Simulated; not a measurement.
# Phonon transport in ZnSiAs2 (I-42d), part 2 of 2

Wanted: κ(T), lifetimes and mean free paths for ZnSiAs2. The starting cell is a computed one from a database.

Experimental results on record:
- thermal conductivity 14 W/m/K near room temperature (given in “Combining the AFLOW GIBBS and Elastic Libraries to efficiently and robustly screen thermo-mechanical properties of solids”, 2017, arXiv:1611.05714)

DFT LDA, scalar-relativistic, plane waves, PAW; PAW set soft_1.

So far. Step 2 (A first coarse run): The start is under -2.7 GPa at this level and looks like an insulator or semiconductor on this mesh. Step 4 (Relaxing to small residual forces and stress): The residual pressure is -7.9e-4 GPa, small enough for phonons. The relaxed cell has a = 5.531, c = 10.831 Å (conventional setting).

**6. Third-order constants and the Boltzmann equation**

Pairs of atoms inside the cutoff are displaced in a supercell, the forces give the cubic constants, and these give the three-phonon rates of the Boltzmann equation.

input.yaml reads:

```yaml
crystal:
  lattice:
    - [-2.7653018273, 2.7653018273, 5.4157489942]
    - [2.7653018273, -2.7653018273, 5.4157489942]
    - [2.7653018273, 2.7653018273, -5.4157489942]
  atoms:
    - { symbol: Zn, position: [0.0, 0.0, 0.0] }
    - { symbol: Zn, position: [0.75, 0.25, 0.5] }
    - { symbol: Si, position: [0.5, 0.5, 0.0] }
    - { symbol: Si, position: [0.25, 0.75, 0.5] }
    - { symbol: As, position: [0.875, 0.8659400994, 0.4909400994] }
    - { symbol: As, position: [0.1340599006, 0.625, 0.0090599006] }
    - { symbol: As, position: [0.6159400994, 0.125, 0.9909400994] }
    - { symbol: As, position: [0.375, 0.3840599006, 0.5090599006] }
kpoints:
  mp_grid: { grid: [6, 6, 6] }
hamiltonian:
  xc: lda
  pseudopotentials: { kind: paw, paw: { folder: soft_1 }, xc_functional: pbe }
scf:
  occupations: { method: fixed }
  lower_state_search: "off"
output:
  eigenvalues: true
phonons:
  method: fd
  dielectric: true
  supercell: [2, 2, 2]
  temperatures: { t_max: 1000, t_step: 50 }
  qpath:
    path:
      - [[0.0, 0.0, 0.0], [0.5, -0.5, 0.0], [0.5, -0.5, 0.1303581], [0.31517905, -0.31517905, 0.31517905], [0.0, 0.0, 0.0], [0.5, 0.5, -0.5], [0.68482095, 0.31517905, -0.31517905], [0.5, 0.0, 0.0], [0.75, -0.25, -0.25], [0.8696419, 0.1303581, -0.5], [0.5, 0.5, -0.5]]
      - [[0.5, -0.5, 0.0], [0.75, -0.25, -0.25]]
    npoints: 10
  third_order: { supercell: [2, 2, 2], pair_cutoff: 4.773 }
  lattice_thermal_conductivity:
    qmesh: [13, 13, 13]
    temperatures: [100.0, 150.0, 200.0, 300.0, 400.0, 500.0, 600.0, 800.0]
    isotope_mass_variance:
      - { species: As, variance: 0.0 }
      - { species: Si, variance: 0.0002007 }
      - { species: Zn, variance: 0.0005982 }
```

Run with:

```console
dft run input.yaml --threads 18 --pin off --max-ram 92160MiB --backend cuda --events-out ev --progress --plain --runs-dir out
```

Numbers of over 12 decimals in the logs are rounded to 6 here.

What it wrote:

```text
Warning: phonons: the dynamical matrix that this run interpolates holds no multipole term above the dipole-dipole one, and a site of this crystal is no centre of inversion, so its interpolated transverse optical and acoustic branches and sound speeds can stay off near Gamma, and the density of states and the thermodynamics with them. What a run solves at a wave vector of phonons.qpoints, Gamma apart, where the deck admits one, is free of this, and under fd what a larger phonons.supercell samples
Warning: phonons.dielectric: true without phonons.rigid_motions: the static dielectric tensor ε⁰ will be withheld (ε∞, Z* and the rows of modes are given); for a crystal or a slab, whose only rigid motions are the translations, set phonons.rigid_motions: translations
Warning: phonons.third_order: as it is cut ahead of every solve, the batch solves 1218 displaced supercells where 1044 would do. It runs under 32 of the 64 operations that the crystal's space group holds on the batch's supercell: the run's FFT boxes carry no more. The force constants lose no accuracy. For the smaller batch, try basis.xc_grid above 1 where it is 1, a denser FFT box (accuracy: high where it is lower, or a larger basis.ecutrho_ratio), or the same crystal shifted so that one of its atoms lies at the cell's origin: each can bring back operations that the batch needs, and none is sure to; [rest of the remark cut]
Engine: dft, aarch64-unknown-linux-gnu
Pseudopotentials: kind: paw
Pseudopotential: Zn, paw, valence charge 12, recommended cutoff 420 eV (normal), soft_1/Zn.paw
Pseudopotential: Si, paw, valence charge 4, recommended cutoff 420 eV (normal), soft_1/Si.paw
Pseudopotential: As, paw, valence charge 15, recommended cutoff 420 eV (normal), soft_1/As.paw
Functional definition: SPW92
  exchange = slater_x
  correlation = pw_c
[...]
Crystal: 64 atoms, lattice volume = 1325.237 Å³
Basis set: ecut = 420 eV, 26005 PW (Γ)
Bands: 442, of which v1, the nominal top of the filled ones, is band 368 counted from 1 (367 counted from 0)
Symmetry: 64 space group operations
k-points: 6 of 27 (time reversal used)
Non-local potential: Zn, projectors of the file, l = 0: 2, l = 1: 2, l = 2: 3, l = 3: 1
Non-local potential: Si, projectors of the file, l = 0: 2, l = 1: 2, l = 2: 1
Non-local potential: As, projectors of the file, l = 0: 2, l = 1: 2, l = 2: 3, l = 3: 1
PAW form: soft (Blöchl's): semilocal exchange-correlation on the pseudo side does not see the compensation charge
PAW frozen core: Zn, regenerated for the run's functional, and the local potential with it (the file was generated under x = pbe(κ = 0.804, μ = 0.219515), c = pbe(β = 0.066725))
PAW frozen core: Si, regenerated for the run's functional, and the local potential with it (the file was generated under x = pbe(κ = 0.804, μ = 0.219515), c = pbe(β = 0.066725))
[...]
SCF 2 converged in 8 iterations: F = -214447.895023 eV  dr2 = 3.37e-12
[...]
concurrent solve slots: 5 of 6 are kept, ahead of what memory takes: no pass of the eigensolver takes more rounds on 5
[...]
SCF 3 converged in 5 iterations: F = -214447.895023 eV  dr2 = 1.13e-12
[...]
concurrent solve slots: 5 of 6 are kept, ahead of what memory takes: no pass of the eigensolver takes more rounds on 5
[...]
SCF 4 converged in 8 iterations: F = -214447.895005 eV  dr2 = 5.56e-12
[...]
concurrent solve slots: 5 of 6 are kept, ahead of what memory takes: no pass of the eigensolver takes more rounds on 5
[...]
SCF 5 converged in 4 iterations: F = -214447.895005 eV  dr2 = 3.42e-12
[...]
concurrent solve slots: 5 of 6 are kept, ahead of what memory takes: no pass of the eigensolver takes more rounds on 5
[...]
SCF 6 converged in 9 iterations: F = -214447.895009 eV  dr2 = 2.89e-12
[...]
concurrent solve slots: 5 of 6 are kept, ahead of what memory takes: no pass of the eigensolver takes more rounds on 5
[...]
concurrent solve slots: 5 of 6 are kept, ahead of what memory takes: no pass of the eigensolver takes more rounds on 5
[...]
concurrent solve slots: 5 of 6 are kept, ahead of what memory takes: no pass of the eigensolver takes more rounds on 5
[...]
eigensolver tolerance schedule: the retry pair's looser diagonalisation over-reported the residual by 145621.81 of it (diagonalisation noise at an unbounded share of the residual, at the tolerance the schedule requests for it); recorded, not acted on — ethr = c·dr2/N_el stays at c = 1.0e-1
[...]
eigensolver tolerance schedule: the retry pair's looser diagonalisation over-reported the residual by 359698.42 of it (diagonalisation noise at an unbounded share of the residual, at the tolerance the schedule requests for it); recorded, not acted on — ethr = c·dr2/N_el stays at c = 1.0e-1
[...]
concurrent solve slots: 5 of 6 are kept, ahead of what memory takes: no pass of the eigensolver takes more rounds on 5
[...]
concurrent solve slots: 5 of 6 are kept, ahead of what memory takes: no pass of the eigensolver takes more rounds on 5
[...]
concurrent solve slots: 5 of 6 are kept, ahead of what memory takes: no pass of the eigensolver takes more rounds on 5
[...]
SCF 14 converged in 8 iterations: F = -214447.893860 eV  dr2 = 2.08e-10
concurrent solve slots: 5 of 6 are kept, ahead of what memory takes: no pass of the eigensolver takes more rounds on 5
[...]
SCF 15 converged in 8 iterations: F = -214447.888093 eV  dr2 = 7.97e-10
concurrent solve slots: 5 of 6 are kept, ahead of what memory takes: no pass of the eigensolver takes more rounds on 5
[...]
SCF 16 converged in 8 iterations: F = -214447.888695 eV  dr2 = 9.03e-10
concurrent solve slots: 5 of 6 are kept, ahead of what memory takes: no pass of the eigensolver takes more rounds on 5
[...]
SCF 17 converged in 9 iterations: F = -214447.884783 eV  dr2 = 8.13e-10
```

Wall time 75 s (1 × NVIDIA GB200 with 18 threads of Arm Neoverse V2, shared host); peak memory 13 GiB.

The run was cut off at its time limit.

The program's message: “Warning:”

**7. What came out**

```json
{
 "conductivity": "not obtained on sound settings"
}
```

In words: No conductivity was obtained: the third-order run did not finish in the time allowed.

[Logs are printed without paths, hosts, clocks, repeated set-up lines and the standing remarks that a program may print on its own settings, such as how far it seeks lower states.]

[Hosts, paths, dates, database ids (printed as entryN), source tags and the programs' standing remarks are cut or masked in the printed files.]

[A step with changed settings may run another functional than the one named; its input shows which.]
